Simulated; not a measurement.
GaSe (layers cut from the bulk crystal), computed twice by G0W0.

The cell holds 12 atoms: 6 Se and 6 Ga. Its edges and angles: a = 3.711 Å, b = 3.711 Å, c = 63.600 Å, α = 90.0°, β = 90.0°, γ = 120.0°. It derives from GaSe. Regions: layer 1, 4 atoms (2 Se and 2 Ga); layer 2, 4 atoms (2 Se and 2 Ga); layer 3, 4 atoms (2 Se and 2 Ga). Vacuum lies along c.

```xyz
12
Lattice="3.7107 0.0000 0.0000 -1.8553 3.2135 0.0000 0.0000 0.0000 63.6000" Properties=species:S:1:pos:R:3
Se    0.0000    0.0000   21.6896
Ga    0.0000    2.1424   22.8689
Ga    0.0000    2.1424   25.2839
Se    0.0000    0.0000   26.4611
Se    0.0000    2.1424   29.4425
Ga    0.0000    0.0000   30.6185
Ga    0.0000    0.0000   33.0308
Se    0.0000    2.1424   34.2066
Se    0.0000    0.0000   37.1413
Ga    1.8553    1.0712   38.3164
Ga    1.8553    1.0712   40.7310
Se    0.0000    0.0000   41.9104
```

The structure was relaxed with PBEsol-D3(BJ). The runs that relaxed it are not among those shown.

The first (start PBEsol, 6×6×1 mesh, 1008 empty bands, screening to 70 eV, PAW set soft_1 files; 1 × NVIDIA H100 80GB HBM3 (shared by 6 runs) with 3 threads of AMD EPYC 7R13 (Zen 3), shared host) gave, on its mesh: starting gap 1.33 eV, G0W0 gap 2.09 eV, mean of 1 + 4πα/V (set by the cell height) 3.05, 2.2 min.

The second gave: starting gap 1.33 eV, G0W0 gap 1.93 eV, mean of 1 + 4πα/V (set by the cell height) 3.10, 70 s.

Question: What was changed in the input? Choose among start, files, mesh, bands and cutoff, frequency model or another key.

Changed: empty bands from 1008 to 403 and screening cutoff (eV) from 70.0 to 38. The starting gap stayed, which rules out the functional and points to the GW step. Other changes could give like numbers; this is the one that was made.

Limits: not at the basis limit; coarse mesh for a sheet; no spin-orbit coupling.

[Paths, hosts, dates, memory and timing lines, banners, echoed tables and standing remarks are left out of the program output.]

[Logs are printed without paths, hosts, clocks, repeated set-up lines and the standing remarks that a program may print on its own settings, such as how far it seeks lower states.]

[Runs of the session that timed out or met a known fault of the program may be left out.]

[Cells called generated may have been cut or substituted from an entry of the Crystallography Open Database or the Materials Project.]

[Hosts, paths, dates, database ids (printed as entryN), source tags and the programs' standing remarks are cut or masked in the printed files.]
